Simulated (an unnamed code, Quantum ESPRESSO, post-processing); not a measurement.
# Tuning the work function of Au(111), part 2 of 2

Wanted: work-function changes of Au(111) along a row of adsorbates.

Quantum ESPRESSO 7.5; plane-wave DFT, PBE, GBRV ultrasoft pseudopotentials; geometry by the unnamed code with PAW datasets.

So far. Step 7 (Projections on atomic orbitals, Cl overlayer): The atomic orbitals miss 0.1 % of the occupied states; for empty states the projections can miss much more. Step 8 (Geometry from the unnamed code, Br overlayer): The relaxation lowers the energy by 229 meV an atom. Held were the atoms numbered 1, 2 and 3; the forces quoted are those on the free ones.

**9. Self-consistent run, Br overlayer**

Level of this step: plane-wave DFT, PBE, GBRV ultrasoft pseudopotentials (Quantum ESPRESSO 7.5).

Contents of Br.esm.in:

```
&control
  prefix = 'Br.esm'
  outdir = './out'
  pseudo_dir = './pseudo'
  calculation = 'scf'
  tprnfor = .true.
/
&system
  ibrav = 0
  nat = 6
  ntyp = 2
  ecutwfc = 40
  ecutrho = 200
  occupations = 'smearing'
  smearing = 'mv'
  degauss = 0.02
  assume_isolated = 'esm'
  esm_bc = 'bc1'
/
&electrons
  conv_thr = 1e-07
  mixing_beta = 0.4
  electron_maxstep = 120
  mixing_mode = 'local-TF'
/
ATOMIC_SPECIES
  Au  196.9666  au_pbe_v1.uspp.F.UPF
  Br  79.9040  br_pbe_v1.4.uspp.F.UPF
CELL_PARAMETERS angstrom
  2.88499566719813 0.00000000000000 0.00000000000000
  1.44249783359907 2.49847953760162 0.00000000000000
  0.00000000000000 0.00000000000000 28.42235639320000
ATOMIC_POSITIONS crystal
  Au  0.666666666667 0.666666666667 -0.235844188358
  Au  0.000000000000 0.000000000000 -0.152966151558
  Au  0.333333333333 0.333333333333 -0.070088114758
  Au  0.666666666667 0.666666666667 0.016314596728
  Au  0.000000000000 -0.000000000000 0.104413245162
  Br  0.333333333333 0.333333333333 0.235844188358
K_POINTS automatic
  12 12 1 0 0 0
```

Started as:

```bash
$ OMP_NUM_THREADS=1 mpirun -n 4 pw.x -nk 4 -in Br.esm.in > Br.esm.out
```

Numbers from this step:

| Quantity | Value |
| --- | --- |
| free energy | -8458.7288 eV |
| Fermi energy | -5.598 eV |
| vacuum line at the lower end of the cell, over the Fermi level | 5.249 eV |
| vacuum line at the upper end of the cell, over the Fermi level | 5.947 eV |

The potential energy, planar mean oscillates, so the rows of the table below give means over windows of 1 Å about each position, cut where the curve ends. Its maxima inside the range that stand out by 2 % of the span (Å: eV): -6.7: -1.79, -5.5: 0.446, -4.3: -2.16, -3.2: 0.403, -2.0: -2.05, -0.8: 1.02, 0.5: -2.08, 1.8: 1.51, 2.9: -1.67, 5.0: 5.15, 6.7: 9.91. Its minima: -7.1: -2.47, -6.3: -2.61, -4.8: -3.01, -3.9: -2.94, -2.5: -2.90, -1.5: -2.86, 0.0: -2.84, 0.9: -2.84, 2.6: -2.43, 3.4: -2.34, 6.2: -4.16, 7.2: -4.46.

Electrostatic potential energy of an electron; zero at the Fermi level. The potential energy, planar mean by z; means over each step:

z (Å), potential energy, planar mean (eV) and a bar from the least value:
```
      -14       5.25 ############################
      -13       5.25 ############################
      -12       5.25 ############################
      -11       5.25 ############################
      -10       5.24 ###########################
       -9       5.10 ###########################
       -8       2.94 ###################
       -7      -1.96 ##
       -6      -1.40 ####
       -5      -1.82 ##
       -4      -2.40 
       -3      -0.87 ######
       -2      -2.51 
       -1      -0.46 #######
        0      -2.07 ##
        1      -1.89 ##
        2      -0.07 #########
        3      -2.05 ##
        4       1.46 ##############
        5       4.88 ##########################
        6       0.26 ##########
        7       2.63 ##################
        8       4.05 #######################
        9       5.87 ##############################
       10       5.94 ##############################
       11       5.95 ##############################
       12       5.95 ##############################
       13       5.95 ##############################
       14       5.95 ##############################
```

The covered face stands at 5.95 eV against 5.33 eV when clean.

Inside the slab this potential holds the local part of the pseudopotentials, which can be repulsive at the nuclei; only its value in the vacuum has a meaning of its own.

**10. Projections on atomic orbitals, Br overlayer**

Contents of Br.pdos.in:

```
&projwfc
  prefix = 'Br.esm'
  outdir = './out'
  filpdos = 'Br.pdos'
  Emin = -13.598
  Emax = -1.598
  DeltaE = 0.1
  ngauss = 0
  degauss = 0.01
/
```

Started as:

```bash
$ OMP_NUM_THREADS=1 mpirun -n 4 projwfc.x -in Br.pdos.in > Br.pdos.out
```

This step gave:

* spilling of the projection: 0.0012

Projected DOS an atom over height of the atomic layer and energy from the Fermi level. Columns are the atomic layers from the bottom up.

Ten even steps from '0' (0.00 states/eV) to '9' (3.22 states/eV), each cell a mean:
```
101011
100011
000101
111102
100012
000000
111125
555554
875692
754692
847571
755683
957681
687862
567751
344532
354641
375411
154310
122100
000000
000000
```
Columns: height of the atomic layer (Å) from -6.70 to 6.70 (not evenly spaced); rows upwards: energy from the Fermi level (eV) from -8.00 to 1.40.

The atomic orbitals miss 0.1 % of the occupied states; for empty states the projections can miss much more.

**11. Relaxation with the unnamed code, I overlayer**

Level of this step: plane-wave DFT, PBE, unnamed-code PAW (unnamed code).

System of this step: Au(111), 5 layers, one monolayer of I on fcc sites. The cell holds 6 atoms: 5 Au and 1 I. Its edges and angles: a = 2.885 Å, b = 2.885 Å, c = 28.422 Å, α = 90.0°, β = 90.0°, γ = 60.0°. It derives from Au. Vacuum lies along c.

Contents of input.yaml:

```yaml
crystal:
  lattice:
    - [2.8849956672, 0.0, 0.0]
    - [1.4424978336, 2.4984795376, 0.0]
    - [0.0, 0.0, 28.4223563932]
  atoms:
    - { symbol: Au, position: [0.6666666667, 0.6666666667, 0.292023641] }
    - { symbol: Au, position: [0.0, 0.0, 0.3749016778] }
    - { symbol: Au, position: [0.3333333333, 0.3333333333, 0.4577797146] }
    - { symbol: Au, position: [0.6666666667, 0.6666666667, 0.5406577513] }
    - { symbol: Au, position: [0.0, 0.0, 0.6235357881] }
    - { symbol: I, position: [0.3333333333, 0.3333333333, 0.70052352] }
kpoints:
  mp_grid: { grid: [12, 12, 1] }
hamiltonian:
  xc: pbe
scf:
  occupations: { method: fermi_dirac, width: 0.1 }
  convergence: { dr2_threshold: 1.0e-08 }
efield:
  axis: 3
  dipole_correction: true
  ramp_position: 0.97
  ramp_width: 0.04
relax:
  f_tol: 0.01
  constraints: [{ sites: [0, 1, 2] }]
output:
  write_potential: true
  write_density: true
  volumetric_format: npy
```

Started as:

```bash
$ dft run input.yaml --threads 4 --pin off --max-ram 8192MiB --backend cpu --events-out ev --progress --plain --runs-dir out
```

Elapsed: 66 s, on 4 threads; peak memory 0.82 GiB.

Step by step:

```
step  energy less that of the first step (eV)  largest force component (eV/Å)
   1                                   0.0000                          3.9889
   2                                  -0.8002                          1.7811
   3                                  -1.1095                          1.1147
   4                                  -1.2880                          0.7568
   5                                  -1.4212                          0.5747
   6                                  -1.5185                          0.4116
   7                                  -1.5870                          0.2857
   8                                  -1.6315                          0.1691
   9                                  -1.6607                          0.1110
  10                                  -1.6768                          0.0535
  11                                  -1.6836                          0.0201
  12                                  -1.6843                          0.0484
  13                                  -1.6851                          0.0025
  14                                  -1.6852                          0.0013
```

Forces are held to the 6 operations that the run works with; a distortion that breaks them can't arise in this run.

The atoms that moved most (Å):

```
atom     dx     dy     dz  length
  I6  0.000  0.000  2.147   2.147
 Au5  0.000  0.000  0.279   0.279
 Au4  0.000  0.000  0.105   0.105
```

Final coordinates:

```cif
data_structure
_symmetry_space_group_name_H-M 'P 1'
_symmetry_Int_Tables_number 1
_cell_length_a 2.8850
_cell_length_b 2.8850
_cell_length_c 28.4224
_cell_angle_alpha 90.000
_cell_angle_beta 90.000
_cell_angle_gamma 60.000
_cell_volume 204.87
loop_
_atom_site_label
_atom_site_type_symbol
_atom_site_fract_x
_atom_site_fract_y
_atom_site_fract_z
_atom_site_occupancy
Au1 Au 0.66667 0.66667 0.29202 1
Au2 Au 0.00000 0.00000 0.37490 1
Au3 Au 0.33333 0.33333 0.45778 1
Au4 Au 0.66667 0.66667 0.54435 1
Au5 Au 0.00000 0.00000 0.63334 1
I6 I 0.33333 0.33333 0.77606 1
```

The relaxation lowers the energy by 281 meV an atom. Held were the atoms numbered 1, 2 and 3; the forces quoted are those on the free ones.

Read from the output:

| Property | Result |
| --- | --- |
| free energy | -73257.6343 eV |
| energy at zero smearing | -73257.5946 eV |
| smearing term TS | 0.07923 eV |
| Fermi energy | 8.027 eV |
| work function of the upper face | 4.026 eV |
| work function of the lower face | 5.193 eV |
| dipole along the normal | 0.04649 e·Å |

**12. Self-consistent run, I overlayer**

Level of this step: plane-wave DFT, PBE, GBRV ultrasoft pseudopotentials (Quantum ESPRESSO 7.5).

Contents of I.esm.in:

```
&control
  prefix = 'I.esm'
  outdir = './out'
  pseudo_dir = './pseudo'
  calculation = 'scf'
  tprnfor = .true.
/
&system
  ibrav = 0
  nat = 6
  ntyp = 2
  ecutwfc = 40
  ecutrho = 200
  occupations = 'smearing'
  smearing = 'mv'
  degauss = 0.02
  assume_isolated = 'esm'
  esm_bc = 'bc1'
/
&electrons
  conv_thr = 1e-07
  mixing_beta = 0.4
  electron_maxstep = 120
  mixing_mode = 'local-TF'
/
ATOMIC_SPECIES
  Au  196.9666  au_pbe_v1.uspp.F.UPF
  I   126.9045  i_pbe_v1.uspp.F.UPF
CELL_PARAMETERS angstrom
  2.88499566719813 0.00000000000000 0.00000000000000
  1.44249783359907 2.49847953760162 0.00000000000000
  0.00000000000000 0.00000000000000 28.42235639320000
ATOMIC_POSITIONS crystal
  Au  0.666666666667 0.666666666667 -0.242020152651
  Au  0.000000000000 0.000000000000 -0.159142115851
  Au  0.333333333333 0.333333333333 -0.076264079051
  Au  0.666666666667 0.666666666667 0.010305934722
  Au  -0.000000000000 0.000000000000 0.099295288122
  I   0.333333333333 0.333333333333 0.242020152651
K_POINTS automatic
  12 12 1 0 0 0
```

Started as:

```bash
$ OMP_NUM_THREADS=1 mpirun -n 4 pw.x -nk 4 -in I.esm.in > I.esm.out
```

This step gave:

```
free energy                                                    : -8713.7502 eV
Fermi energy                                                   : -4.600 eV
vacuum line at the lower end of the cell, over the Fermi level : 5.206 eV
vacuum line at the upper end of the cell, over the Fermi level : 3.994 eV
```

The potential energy, planar mean oscillates, so the rows of the table below give means over windows of 2.46 Å about each position, cut where the curve ends. Its maxima inside the range that stand out by 2 % of the span (Å: eV): -5.7: 0.450, -4.6: -2.18, -3.4: 0.353, -2.2: -2.08, -0.9: 1.12, 0.2: -2.10, 1.5: 1.60, 4.7: 4.37. Its minima: -6.4: -2.67, -4.9: -2.99, -4.1: -2.99, -2.6: -2.89, -1.8: -2.87, -0.1: -2.84, 0.7: -2.84, 2.5: -2.41, 6.9: -30.6.

Electrostatic potential energy of an electron; zero at the Fermi level. The potential energy, planar mean by z; means over each step:

z (Å), potential energy, planar mean (eV) and a bar from the least value:
```
   -12.92        5.2 ##############################
   -10.46        5.2 ##############################
    -8.00        1.6 ########################
    -5.54       -1.7 ###################
    -3.08       -1.8 ###################
    -0.62       -1.5 ####################
     1.84       -1.1 ####################
     4.30        2.1 #########################
     6.76      -14.4 
     9.22        3.4 ###########################
    11.68        4.0 ############################
    14.14        4.0 ############################
```

The covered face stands at 3.99 eV against 5.33 eV when clean.

Inside the slab this potential holds the local part of the pseudopotentials, which can be repulsive at the nuclei; only its value in the vacuum has a meaning of its own.

**13. Projected density of states, I overlayer**

Contents of I.pdos.in:

```
&projwfc
  prefix = 'I.esm'
  outdir = './out'
  filpdos = 'I.pdos'
  Emin = -12.6
  Emax = -0.6
  DeltaE = 0.1
  ngauss = 0
  degauss = 0.01
/
```

Started as:

```bash
$ OMP_NUM_THREADS=1 mpirun -n 4 projwfc.x -in I.pdos.in > I.pdos.out
```

Numbers from this step:

- spilling of the projection: 0.0023

Projected DOS an atom over height of the atomic layer and energy from the Fermi level. Columns are the atomic layers from the bottom up.

Values in states/eV, 22 rows by 6 columns, each cell a mean:
```
0.43 0.28 0.39 0.25 0.43 0.36
0.41 0.25 0.24 0.30 0.43 0.40
0.29 0.22 0.13 0.33 0.28 0.20
0.34 0.40 0.46 0.32 0.27 0.66
0.37 0.17 0.23 0.18 0.48 0.21
0.28 0.20 0.21 0.27 0.32 0.63
0.52 0.42 0.48 0.38 0.59 0.35
1.73 1.84 1.85 1.76 1.67 0.73
2.78 2.33 1.98 2.26 3.16 1.11
2.50 1.83 1.52 2.13 3.25 0.64
2.76 1.43 2.27 1.77 2.59 1.16
2.34 1.68 1.78 2.25 2.65 0.54
2.93 1.80 2.33 2.05 2.75 0.40
2.24 2.68 2.45 2.65 2.04 0.81
1.74 2.16 2.46 2.27 1.96 0.39
1.22 1.59 1.48 1.79 1.05 0.86
1.20 1.64 1.46 2.13 1.59 0.64
1.28 2.29 1.84 1.48 0.59 0.14
0.61 1.63 1.49 0.98 0.33 0.53
0.33 0.81 0.66 0.40 0.19 0.18
0.11 0.23 0.23 0.17 0.08 0.71
0.11 0.22 0.21 0.16 0.07 0.24
```
Columns: height of the atomic layer (Å) from -6.88 to 6.88 (not evenly spaced); rows upwards: energy from the Fermi level (eV) from -8.00 to 1.40.

The atomic orbitals miss 0.2 % of the occupied states; for empty states the projections can miss much more.

**14. The series side by side**

Against the clean face, with Pauling's electronegativity for orientation:

```
overlayer  electronegativity  height over the top plane (Å)  change of work function (eV)  step from the unnamed code's dipole (eV)
       Cl               3.16                           2.53                         +1.37                           +1.37
       Br               2.96                           3.74                         +0.61                           +0.63
        I               2.66                           4.06                         -1.34                           -1.28
```

All levels:

```
level  covered face (eV)  bare face (eV)  unnamed, covered face (eV)  dipole by the unnamed code (e Å)
clean              5.335           5.217                      5.306               -0.004509
   Cl              6.706           5.196                      6.671                 -0.0589
   Br              5.947           5.249                       5.94                -0.02945
    I              3.994           5.206                      4.026                  0.0465
```

**15. A check by hand**

Under Cl the faces differ by +1.51 eV. By the Helmholtz relation p = −Δφ A/180.95 = -0.0601 e Å a cell, or -0.29 D; the unnamed code's dipole is -0.0589 e Å.

**16. Outcome**

| Item | Value |
| --- | --- |
| work function of the clean face | 5.33 eV |
| change under Cl | +1.37 eV |
| change under Br | +0.61 eV |
| change under I | -1.34 eV |

On a clean face of 5.33 eV the changes run from -1.34 eV (I) to +1.37 eV (Cl) (PBE, GBRV ultrasoft). The changes follow electronegativity: the more electronegative the overlayer, the higher the work function. Of 4 overlayers planned, 3 are shown; the others were not run or did not converge. I lowers the work function although electronegative. The bare face moves by 0.05 eV over the row; it should not move at all, so the changes above are uncertain by about as much. Full 1×1 monolayers on one site are model structures; at this coverage neighbours depolarise each other, and real layers may take other sites or reconstruct. The upper layers were relaxed under PBE at the tabulated lattice constant. Spin-orbit coupling is left out; depending on the atoms that carry the levels of interest, it can split and shift them by tenths of an eV to an eV or more.

Computed beside measured:

```
                                                 quantity  measured  PBE, GBRV ultrasoft, clean
work function (clean (111) face, which reconstructs) (eV)      5.33             5.33 (+0.00 eV)
```

Measured values from arxiv:1702.08515 (2017).

How well it matches: The work function is off by +0.00 eV: good agreement. The grades are ours: good and fair within 3 and 7 % for the work function. Other measurements of the same face can differ from the value quoted by 0.1 to 0.2 eV.

[Logs are printed without paths, hosts, clocks, repeated set-up lines and the standing remarks that a program may print on its own settings, such as how far it seeks lower states.]

[Hosts, paths, dates, database ids (printed as entryN), source tags and the programs' standing remarks are cut or masked in the printed files.]

[Maps of the electrostatic potential energy from the unnamed code leave out the sawtooth potential of an applied field or a dipole correction, so their vacuum need not be flat; planar profiles and work functions include it.]
